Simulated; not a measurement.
## H_i (bond centre, by I) in NaI (Fm-3m), charge −1

Wanted: the geometry of H_i (bond centre, by I) at charge −1 in NaI (Fm-3m), and the states that it brings. We take a cell of 54 host atoms with 1 H put in.

Program: an electronic-structure code. Level of theory: plane-wave PAW DFT, PBEsol; relaxation and single points of a defect supercell at fixed charge in a uniform background. Results are calculated unless marked as measured.

## 1. The structure

The cell holds 55 atoms: 27 Na, 27 I and 1 H. Its edges and angles: a = 13.582 Å, b = 13.582 Å, c = 13.582 Å, α = 60.0°, β = 60.0°, γ = 60.0°. It derives from NaI (space group Fm-3m). Nearest the centre at fractional (0.417, 0.583, 0.583): H55 at 0.00 Å, I28 at 1.59 Å, Na35 at 1.61 Å, Na51 at 3.58 Å, Na47 at 3.58 Å, Na29 at 3.58 Å, Na33 at 3.58 Å, I16 at 3.58 Å. The cell carries charge −1.

As a file:

```xyz
55
Lattice="0.0000 9.6039 9.6039 9.6039 0.0000 9.6039 9.6039 9.6039 0.0000" Properties=species:S:1:pos:R:3 pbc="T T T"
Na    0.0000    0.0000    0.0000
I     3.2013    3.2013    3.2013
Na    3.2013    3.2013    0.0000
I     6.4026    6.4026    3.2013
Na    6.4026    6.4026    0.0000
I     9.6039    9.6039    3.2013
Na    3.2013    0.0000    3.2013
I     6.4026    3.2013    6.4026
Na    6.4026    3.2013    3.2013
I     9.6039    6.4026    6.4026
Na    9.6039    6.4026    3.2013
I    12.8052    9.6039    6.4026
Na    6.4026    0.0000    6.4026
I     9.6039    3.2013    9.6039
Na    9.6039    3.2013    6.4026
I    12.8052    6.4026    9.6039
Na   12.8052    6.4026    6.4026
I    16.0065    9.6039    9.6039
Na    0.0000    3.2013    3.2013
I     3.2013    6.4026    6.4026
Na    3.2013    6.4026    3.2013
I     6.4026    9.6039    6.4026
Na    6.4026    9.6039    3.2013
I     9.6039   12.8052    6.4026
Na    3.2013    3.2013    6.4026
I     6.4026    6.4026    9.6039
Na    6.4026    6.4026    6.4026
I     9.6039    9.6039    9.6039
Na    9.6039    9.6039    6.4026
I    12.8052   12.8052    9.6039
Na    6.4026    3.2013    9.6039
I     9.6039    6.4026   12.8052
Na    9.6039    6.4026    9.6039
I    12.8052    9.6039   12.8052
Na   12.8052    9.6039    9.6039
I    16.0065   12.8052   12.8052
Na    0.0000    6.4026    6.4026
I     3.2013    9.6039    9.6039
Na    3.2013    9.6039    6.4026
I     6.4026   12.8052    9.6039
Na    6.4026   12.8052    6.4026
I     9.6039   16.0065    9.6039
Na    3.2013    6.4026    9.6039
I     6.4026    9.6039   12.8052
Na    6.4026    9.6039    9.6039
I     9.6039   12.8052   12.8052
Na    9.6039   12.8052    9.6039
I    12.8052   16.0065   12.8052
Na    6.4026    6.4026   12.8052
I     9.6039    9.6039   16.0065
Na    9.6039    9.6039   12.8052
I    12.8052   12.8052   16.0065
Na   12.8052   12.8052   12.8052
I    16.0065   16.0065   16.0065
H    11.1953    9.6039    9.6039
```

Screening for the image-charge correction: ε∞ = 3.48, ε0 = 7.34, from a response run on this crystal (DFPT, PBEsol) at that run's own cell.

The cell's shortest repeat is 13.6 Å.

## 2. Geometry, PBEsol

Each atom starts 0.05 Å or so off its site in a random direction: a symmetric start keeps its symmetry, and would miss off-centre moves and Jahn–Teller distortions. Forces are taken at one point at (¼, ¼, ¼). The cell holds 1 electron more than the neutral one, with a uniform background that keeps it neutral on the whole.

qm1.relax/input.yaml reads:

```yaml
crystal:
  lattice:
    - [0.0, 3.20130261, 3.20130261]
    - [3.20130261, 0.0, 3.20130261]
    - [3.20130261, 3.20130261, 0.0]
  atoms:
    - { symbol: Na, position: [0.0, 0.0, 0.0] }
    - { symbol: I, position: [0.5, 0.5, 0.5] }
  supercell: [3, 3, 3]
  defects:
    - { interstitial: { symbol: H, position: [0.41715, 0.58285, 0.58285] } }
total_charge: -1
basis:
  ecutwfc: 420
  xc_grid: 2
hamiltonian:
  xc: pbesol
  pseudopotentials: { kind: paw, paw: { folder: soft_1 }, xc_functional: pbe }
kpoints:
  mp_grid: { grid: [1, 1, 1], shift: [0.25, 0.25, 0.25] }
scf:
  occupations: { method: fixed }
  max_iter: 80
output:
  forces: true
  charged_corrections: { epsilon: 3.48, static_epsilon: 7.34 }
relax:
  f_tol: 0.02
  max_steps: 80
  random_displacement: { amplitude: 0.05, seed: 871 }
checkpoint:
  write: "../qm1.relax.run"
  compress: false
  write_wavefunctions: true
  write_every: 100000
```

On the command line:

```bash
$ dft run input.yaml --threads 4 --pin off --max-ram 15073MiB --backend cpu --events-out ev --progress --plain --runs-dir out
```

Numbers of over 12 decimals in the logs are rounded to 6 here.

The program printed:

```text
[... repeated set-up lines and file paths are left out, and long positions are rounded to six places ...]
Engine: dft, aarch64-unknown-linux-gnu
Pseudopotentials: kind: paw
Pseudopotential: Na, paw, valence charge 9, recommended cutoff 420 eV (normal), soft_1/Na.paw
Pseudopotential: I, paw, valence charge 17, recommended cutoff 420 eV (normal), soft_1/I.paw
Pseudopotential: H, paw, valence charge 1, recommended cutoff 420 eV (normal), soft_1/H.paw
Functional definition: PBEsol
  exchange = pbesol_x
  correlation = pbesol_c
Crystal: 55 atoms, lattice volume = 1771.634 Å³
Basis set: ecut = 420 eV, 34621 PW (Γ), exchange–correlation on 192×192×192 points (8 copies of the dense FFT grid, shifted against one another)
Bands: 423, of which v1, the nominal top of the filled ones, is band 352 counted from 1 (351 counted from 0)
Symmetry: 1 space group operations
k-points: 1
Non-local potential: Na, projectors of the file, l = 0: 3, l = 1: 2, l = 2: 1
Non-local potential: I, projectors of the file, l = 0: 2, l = 1: 2, l = 2: 2, l = 3: 1
Non-local potential: H, projectors of the file, l = 0: 2, l = 1: 1
PAW form: soft (Blöchl's): semilocal exchange-correlation on the pseudo side does not see the compensation charge
PAW frozen core: Na, regenerated for the run's functional, and the local potential with it (the file was generated under x = pbe(κ = 0.804, μ = 0.219515), c = pbe(β = 0.066725))
PAW frozen core: I, regenerated for the run's functional, and the local potential with it (the file was generated under x = pbe(κ = 0.804, μ = 0.219515), c = pbe(β = 0.066725))
PAW one-centre angular grid: Na, 110 points (default); XC on 64 Gauss nodes
PAW one-centre angular grid: I, 590 points (default); XC on 64 Gauss nodes
PAW one-centre angular grid: H, 110 points (default); XC on 64 Gauss nodes
Initial density: superposition of atomic densities (chi_scale 0.1, normalization cell, long waves kept (reshape's long-wave potential 0.03 eV rms))
Initial wavefunctions: pseudopotential atomic-orbital guess
Functional: x = pbesol(κ = 0.804, μ = 0.123457), c = pbesol(β = 0.046)
SCF iter   1: F=—  HF=-240627.624127 eV  |F-HF|=—  |Δ(HF+E_count)|=         —  Δρ=6.05e-2  dr2=6.73e1  ethr=3.10e-3  ⟨swp⟩=4.0  Hψ=1216  notcnv=0  defer=67
preconditioner: auto → Resta (q_TF=auto, 2.339 Å⁻¹)  ε∞=3.7  [insulator: Δε(μ)=0.528 eV  Ē_g=6.832 eV  n_scr=386 (ndim 8)  ℏωp=11.3 eV  f_vac=0.003  ε∞_Penn≈3.7]
SCF iter   2: F=—  HF=-240600.591288 eV  |F-HF|=—  |Δ(HF+E_count)|=    2.70e1  Δρ=2.11e-2  dr2=1.23e1  ethr=3.10e-3  ⟨swp⟩=3.0  Hψ=832  notcnv=0  defer=66
SCF iter   3: F=—  HF=-240596.036657 eV  |F-HF|=—  |Δ(HF+E_count)|=    4.55e0  Δρ=8.54e-3  dr2=3.43e0  ethr=1.75e-3  ⟨swp⟩=3.0  Hψ=672  notcnv=0  defer=67
SCF iter   4: F=—  HF=-240595.497667 eV  |F-HF|=—  |Δ(HF+E_count)|=   5.39e-1  Δρ=5.41e-3  dr2=1.49e0  ethr=4.88e-4  ⟨swp⟩=3.0  Hψ=756  notcnv=0  defer=69
SCF iter   5: F=—  HF=-240595.351228 eV  |F-HF|=—  |Δ(HF+E_count)|=   1.46e-1  Δρ=1.90e-3  dr2=1.11e-1  ethr=2.11e-4  ⟨swp⟩=3.0  Hψ=555  notcnv=0  defer=69
SCF iter   6: F=—  HF=-240595.333065 eV  |F-HF|=—  |Δ(HF+E_count)|=   1.82e-2  Δρ=9.35e-4  dr2=2.54e-2  ethr=1.58e-5  ⟨swp⟩=4.0  Hψ=472  notcnv=0  defer=69
SCF iter   7: F=—  HF=-240595.329501 eV  |F-HF|=—  |Δ(HF+E_count)|=   3.56e-3  Δρ=2.95e-4  dr2=3.66e-3  ethr=3.61e-6  ⟨swp⟩=2.0  Hψ=685  notcnv=0  defer=69
SCF iter   8: F=—  HF=-240595.327847 eV  |F-HF|=—  |Δ(HF+E_count)|=   1.65e-3  Δρ=6.10e-5  dr2=1.36e-4  ethr=5.20e-7  ⟨swp⟩=2.0  Hψ=505  notcnv=0  defer=69
SCF iter   9: F=—  HF=-240595.327896 eV  |F-HF|=—  |Δ(HF+E_count)|=   4.94e-5  Δρ=3.69e-5  dr2=9.03e-5  ethr=1.93e-8  ⟨swp⟩=3.0  Hψ=684  notcnv=0  defer=69
SCF iter  10: F=-240595.327889 eV  HF=-240595.327893 eV  |F-HF|=4.17e-6  |Δ(HF+E_count)|=   3.14e-6  Δρ=9.76e-6  dr2=5.93e-6  ethr=1.42e-9  ⟨swp⟩=3.0  Hψ=1453  notcnv=0
SCF 1 converged in 10 iterations: F = -240595.327889 eV  dr2 = 5.93e-6
  greatest PAW one-centre occupation: 0.999 electrons in one spin orbital (limit 2), on the Na atom at site 34 (counted from 0), in its partial waves of l = 0
relax step   1: F+E_penalty+E_count = -240595.32788900 eV  Δ(F+E_penalty+E_count) = +0.000e0 eV  max|allowed force component| = 4.112e0 eV/Å  Δτ_max = 0.0000 Å  (10 SCF iters, dr2 threshold 1.00e-5 eV, accepted)
[... the SCF cycles and remarks between the steps are left out from here to the last step ...]
relax step   2: F+E_penalty+E_count = -240596.47060800 eV  Δ(F+E_penalty+E_count) = -1.143e0 eV  max|allowed force component| = 2.253e0 eV/Å  Δτ_max = 0.1951 Å  (7 SCF iters, dr2 threshold 1.00e-4 eV, accepted)
relax step   3: F+E_penalty+E_count = -240597.06926773 eV  Δ(F+E_penalty+E_count) = -5.987e-1 eV  max|allowed force component| = 1.100e0 eV/Å  Δτ_max = 0.1997 Å  (5 SCF iters, dr2 threshold 1.00e-4 eV, accepted)
relax step   4: F+E_penalty+E_count = -240597.46259409 eV  Δ(F+E_penalty+E_count) = -3.933e-1 eV  max|allowed force component| = 3.662e-1 eV/Å  Δτ_max = 0.1948 Å  (5 SCF iters, dr2 threshold 1.00e-4 eV, accepted)
relax step   5: F+E_penalty+E_count = -240597.64545285 eV  Δ(F+E_penalty+E_count) = -1.829e-1 eV  max|allowed force component| = 1.937e-1 eV/Å  Δτ_max = 0.2000 Å  (6 SCF iters, dr2 threshold 1.49e-5 eV, accepted)
relax step   6: F+E_penalty+E_count = -240597.78003165 eV  Δ(F+E_penalty+E_count) = -1.346e-1 eV  max|allowed force component| = 2.546e-1 eV/Å  Δτ_max = 0.1973 Å  (6 SCF iters, dr2 threshold 4.16e-6 eV, accepted)
relax step   7: F+E_penalty+E_count = -240597.91317868 eV  Δ(F+E_penalty+E_count) = -1.331e-1 eV  max|allowed force component| = 2.795e-1 eV/Å  Δτ_max = 0.1968 Å  (5 SCF iters, dr2 threshold 1.81e-5 eV, accepted)
relax step   8: F+E_penalty+E_count = -240598.05492078 eV  Δ(F+E_penalty+E_count) = -1.417e-1 eV  max|allowed force component| = 2.525e-1 eV/Å  Δτ_max = 0.1959 Å  (5 SCF iters, dr2 threshold 7.81e-5 eV, accepted)
relax step   9: F+E_penalty+E_count = -240598.22047384 eV  Δ(F+E_penalty+E_count) = -1.656e-1 eV  max|allowed force component| = 2.521e-1 eV/Å  Δτ_max = 0.1954 Å  (5 SCF iters, dr2 threshold 5.20e-5 eV, accepted)
relax step  10: F+E_penalty+E_count = -240598.36446076 eV  Δ(F+E_penalty+E_count) = -1.440e-1 eV  max|allowed force component| = 2.941e-1 eV/Å  Δτ_max = 0.1953 Å  (5 SCF iters, dr2 threshold 5.19e-5 eV, accepted)
relax step  11: F+E_penalty+E_count = -240598.47621023 eV  Δ(F+E_penalty+E_count) = -1.117e-1 eV  max|allowed force component| = 1.607e-1 eV/Å  Δτ_max = 0.1953 Å  (5 SCF iters, dr2 threshold 8.63e-5 eV, accepted)
relax step  12: F+E_penalty+E_count = -240598.55868852 eV  Δ(F+E_penalty+E_count) = -8.248e-2 eV  max|allowed force component| = 1.186e-1 eV/Å  Δτ_max = 0.2000 Å  (6 SCF iters, dr2 threshold 7.72e-6 eV, accepted)
relax step  13: F+E_penalty+E_count = -240598.65027690 eV  Δ(F+E_penalty+E_count) = -9.159e-2 eV  max|allowed force component| = 1.121e-1 eV/Å  Δτ_max = 0.1951 Å  (6 SCF iters, dr2 threshold 4.20e-6 eV, accepted)
relax step  14: F+E_penalty+E_count = -240598.73116591 eV  Δ(F+E_penalty+E_count) = -8.089e-2 eV  max|allowed force component| = 9.395e-2 eV/Å  Δτ_max = 0.1950 Å  (6 SCF iters, dr2 threshold 6.84e-6 eV, accepted)
relax step  15: F+E_penalty+E_count = -240598.79301941 eV  Δ(F+E_penalty+E_count) = -6.185e-2 eV  max|allowed force component| = 2.954e-2 eV/Å  Δτ_max = 0.2000 Å  (6 SCF iters, dr2 threshold 6.19e-6 eV, accepted)
relax step  16: F+E_penalty+E_count = -240598.79750489 eV  Δ(F+E_penalty+E_count) = -4.485e-3 eV  max|allowed force component| = 1.912e-2 eV/Å  Δτ_max = 0.0705 Å  (7 SCF iters, accepted)
SCF iter   1: F=—  HF=-240598.804405 eV  |F-HF|=—  |Δ(HF+E_count)|=         —  Δρ=9.89e-4  dr2=1.44e-2  ethr=2.47e-5  ⟨swp⟩=6.0  Hψ=781  notcnv=0  defer=69
SCF iter   2: F=—  HF=-240598.800189 eV  |F-HF|=—  |Δ(HF+E_count)|=   4.22e-3  Δρ=5.23e-4  dr2=2.98e-3  ethr=2.05e-6  ⟨swp⟩=2.0  Hψ=670  notcnv=0  defer=69
SCF iter   3: F=—  HF=-240598.799015 eV  |F-HF|=—  |Δ(HF+E_count)|=   1.17e-3  Δρ=6.99e-5  dr2=8.27e-5  ethr=4.24e-7  ⟨swp⟩=2.0  Hψ=686  notcnv=0  defer=69
SCF iter   4: F=—  HF=-240598.797531 eV  |F-HF|=—  |Δ(HF+E_count)|=   1.48e-3  Δρ=1.42e-5  dr2=4.56e-6  ethr=1.18e-8  ⟨swp⟩=2.0  Hψ=684  notcnv=0  defer=69
SCF iter   5: F=—  HF=-240598.797532 eV  |F-HF|=—  |Δ(HF+E_count)|=   7.48e-7  Δρ=4.02e-6  dr2=5.24e-7  ethr=6.47e-10  ⟨swp⟩=2.0  Hψ=683  notcnv=0  defer=69
SCF iter   6: F=-240598.797532 eV  HF=-240598.797532 eV  |F-HF|=1.16e-8  |Δ(HF+E_count)|=   4.27e-8  Δρ=9.64e-7  dr2=2.20e-8  ethr=1.42e-11  ⟨swp⟩=5.0  Hψ=1276  notcnv=0
SCF 17 converged in 6 iterations: F = -240598.797532 eV  dr2 = 2.20e-8
relax step  17: F+E_penalty+E_count = -240598.79753177 eV  Δ(F+E_penalty+E_count) = -2.688e-5 eV  max|allowed force component| = 1.699e-2 eV/Å  Δτ_max = 0.0270 Å  (6 SCF iters, accepted)
NSCF: frozen V_eff on 1 k-points
the band table was solved once a step of the walk had ended and its energy, with any forces and stress, was formed, with the checks that follow a solve (1902 applications of the Hamiltonian). They found nothing against the state; [...]
SCF converged after 6 iterations
Free energy (F): -240598.797532 eV
Harris-Foulkes:  -240598.797532 eV  (|F-HF|=1.16e-8)
Internal energy: -240598.797532 eV  (E = F + TS)
E sigma→0 (E₀):  -240598.797532 eV
Fermi energy:    4.749560 eV
--- Per-component energies (eV) ---
  E_band       = -16366.774838
  E_kinetic    = 7400.518113
  E_local      = -98455.965996  (includes V_loc(G=0)·N_el)
  E_nonlocal   = 10738.854471
  E_hartree    = 39917.270538
  E_xc         = -3898.160902
  E_vxc        = -4293.940149  (∫ρ·V_xc dr)
  E_paw        = -134697.589990  (= ΣΔE_a)
  E_vpaw       = -11590.712482  (= ΣTr[D̂ρ^β])
  E_aug_tail   = -0.066948  (compensation charges beyond the density's cutoff)
  E_ewald      = -61616.261218
  E_core_change = 12.604401  (= ΣΔE_core)
  E_smearing   = -0.000000  (= −TS)
  E_closure    = -0.000000  (closes the sum)
  E_deformation_potential = -10.524636  (in the stress; not in F)
  Σ components = -240598.797532   (vs F -240598.797532, Δ=0.00e0)
--- Forces (eV/Å), atoms counted from 1 ---
  atom   1  Na     0.00491926    -0.00065310    -0.00188515
  atom   2  I      0.00351108    -0.00158194    -0.00261469
  [... 9 atoms left out ...]
  atom  12  I     -0.00432770    -0.00029181    -0.00063715
  [... 15 atoms left out ...]
  atom  28  I     -0.01699041     0.01357508     0.01496663
  atom  29  Na     0.00114707    -0.01339119     0.00586725
  atom  30  I     -0.00570642    -0.00444238    -0.00055485
  [... 2 atoms left out ...]
  atom  33  Na     0.00218967     0.00570069    -0.01363764
  atom  34  I     -0.00605711    -0.00140381    -0.00449608
  atom  35  Na     0.00231744    -0.00679900    -0.00696578
  [... 11 atoms left out ...]
  atom  47  Na     0.00074316     0.00016068     0.00167614
  [... 3 atoms left out ...]
  atom  51  Na     0.00202740     0.00133230    -0.00417286
  [... 3 atoms left out ...]
  atom  55  H      0.00252067    -0.00048362    -0.00051556
  max |Σ_I F_I| component: 5.67e-5 eV/Å
--- Charged-cell corrections in eV (Makov–Payne, q = -1.000 e, ε = 7.340) ---
  F (periodic)     = -240598.797532  (uncorrected; the corrections below are reported, never added to it)
  E_corr1          = +0.234139  (monopole, q²α_M/2εL)
  F Makov-Payne    = -240598.563393  (F + E_corr1; no measured alignment; for a localised charge, not one spread in a band: unchecked)
  no potential alignment in this run, which stands beside a crystal: run the host's input off dft write-host-input, and read the two finished runs by dft place-levels (neither reads a slab, a wire or a sheet, whose cell leaves a vacuum)
--- Band table (eV) ---
  k-point 0: bands = ["-46.9973", "-46.9965", "-46.9964", "-46.9904", [... 415 left out ...] "11.1136", "11.1723", "11.1743", "11.2067"]
--- Relaxed structure (17 steps of the walk, 17 accepted, 0 SCFs on fresh bases) ---
  F+E_penalty+E_count = -240598.79753177 eV   max|allowed force component| = 1.699e-2 eV/Å
  atoms:
    - { symbol: Na, position: [0.012263, -0.002895, -0.003895] }
    - { symbol: I, position: [0.169386, 0.167432, 0.166515] }
    [... 9 atoms left out ...]
    - { symbol: I, position: [0.155755, 0.487266, 0.871087] }
    [... 15 atoms left out ...]
    - { symbol: I, position: [0.539312, 0.488059, 0.487000] }
    - { symbol: Na, position: [0.319321, 0.382918, 0.650916] }
    - { symbol: I, position: [0.499701, 0.502744, 0.830531] }
    [... 2 atoms left out ...]
    - { symbol: Na, position: [0.319368, 0.651697, 0.382025] }
    - { symbol: I, position: [0.499747, 0.831445, 0.501842] }
    - { symbol: Na, position: [0.320552, 0.651470, 0.650644] }
    [... 11 atoms left out ...]
    - { symbol: Na, position: [0.673516, 0.330177, 0.669903] }
    [... 3 atoms left out ...]
    - { symbol: Na, position: [0.673741, 0.670976, 0.329026] }
    [... 3 atoms left out ...]
    - { symbol: H, position: [0.253135, 0.585027, 0.584285] }
```

Elapsed: 8.8 min, on 4 threads of Arm Neoverse V1, shared host; peak memory 4 GiB; 34 min of CPU time.

Relaxation path:

```csv
step,energy less that of the first step (eV),largest force component (eV/Å)
1,0.0000,4.1117
2,-1.1427,2.2531
3,-1.7414,1.0997
4,-2.1347,0.3662
5,-2.3176,0.1937
6,-2.4521,0.2546
7,-2.5853,0.2795
8,-2.7270,0.2525
9,-2.8926,0.2521
10,-3.0366,0.2941
11,-3.1483,0.1607
12,-3.2308,0.1186
13,-3.3224,0.1121
14,-3.4033,0.0939
15,-3.4651,0.0295
16,-3.4696,0.0191
17,-3.4696,0.0170
```

The atoms that moved most (Å, from the sites as typed, ahead of the random displacement, the mean shift of all atoms taken out):

```csv
atom,dx,dy,dz,length
H55,0.030,-1.554,-1.556,2.199
Na17,-0.301,0.349,0.348,0.578
Na33,0.319,0.341,-0.279,0.544
Na29,0.320,-0.279,0.340,0.544
Na35,-0.305,-0.269,-0.270,0.488
I28,-0.245,0.260,0.261,0.442
I12,0.235,0.265,-0.229,0.422
I16,0.234,-0.227,0.263,0.419
```

The largest force component ends at 0.0170 eV/Å, within the tolerance of 0.02 eV/Å. The energy fell by 3.47 eV, counted from the randomly displaced start.

Neighbours of H55 at the end:

```csv
atom,distance (Å)
Na35,2.220
Na17,2.237
Na29,2.241
Na33,2.243
I28,3.174
I16,3.180
I12,3.181
I10,3.225
```

(Continued in part 2 of 2.)

[Logs are printed without paths, hosts, clocks, repeated set-up lines and the standing remarks that a program may print on its own settings, such as how far it seeks lower states.]

[Hosts, paths, dates, database ids (printed as entryN), source tags and the programs' standing remarks are cut or masked in the printed files.]

[A defect's name tells the site on which it was built; relaxed atoms can leave that site.]

[For some hosts the program warned that the k-mesh of the response run may be too coarse for force constants and the static dielectric constant; such warnings are not shown here.]
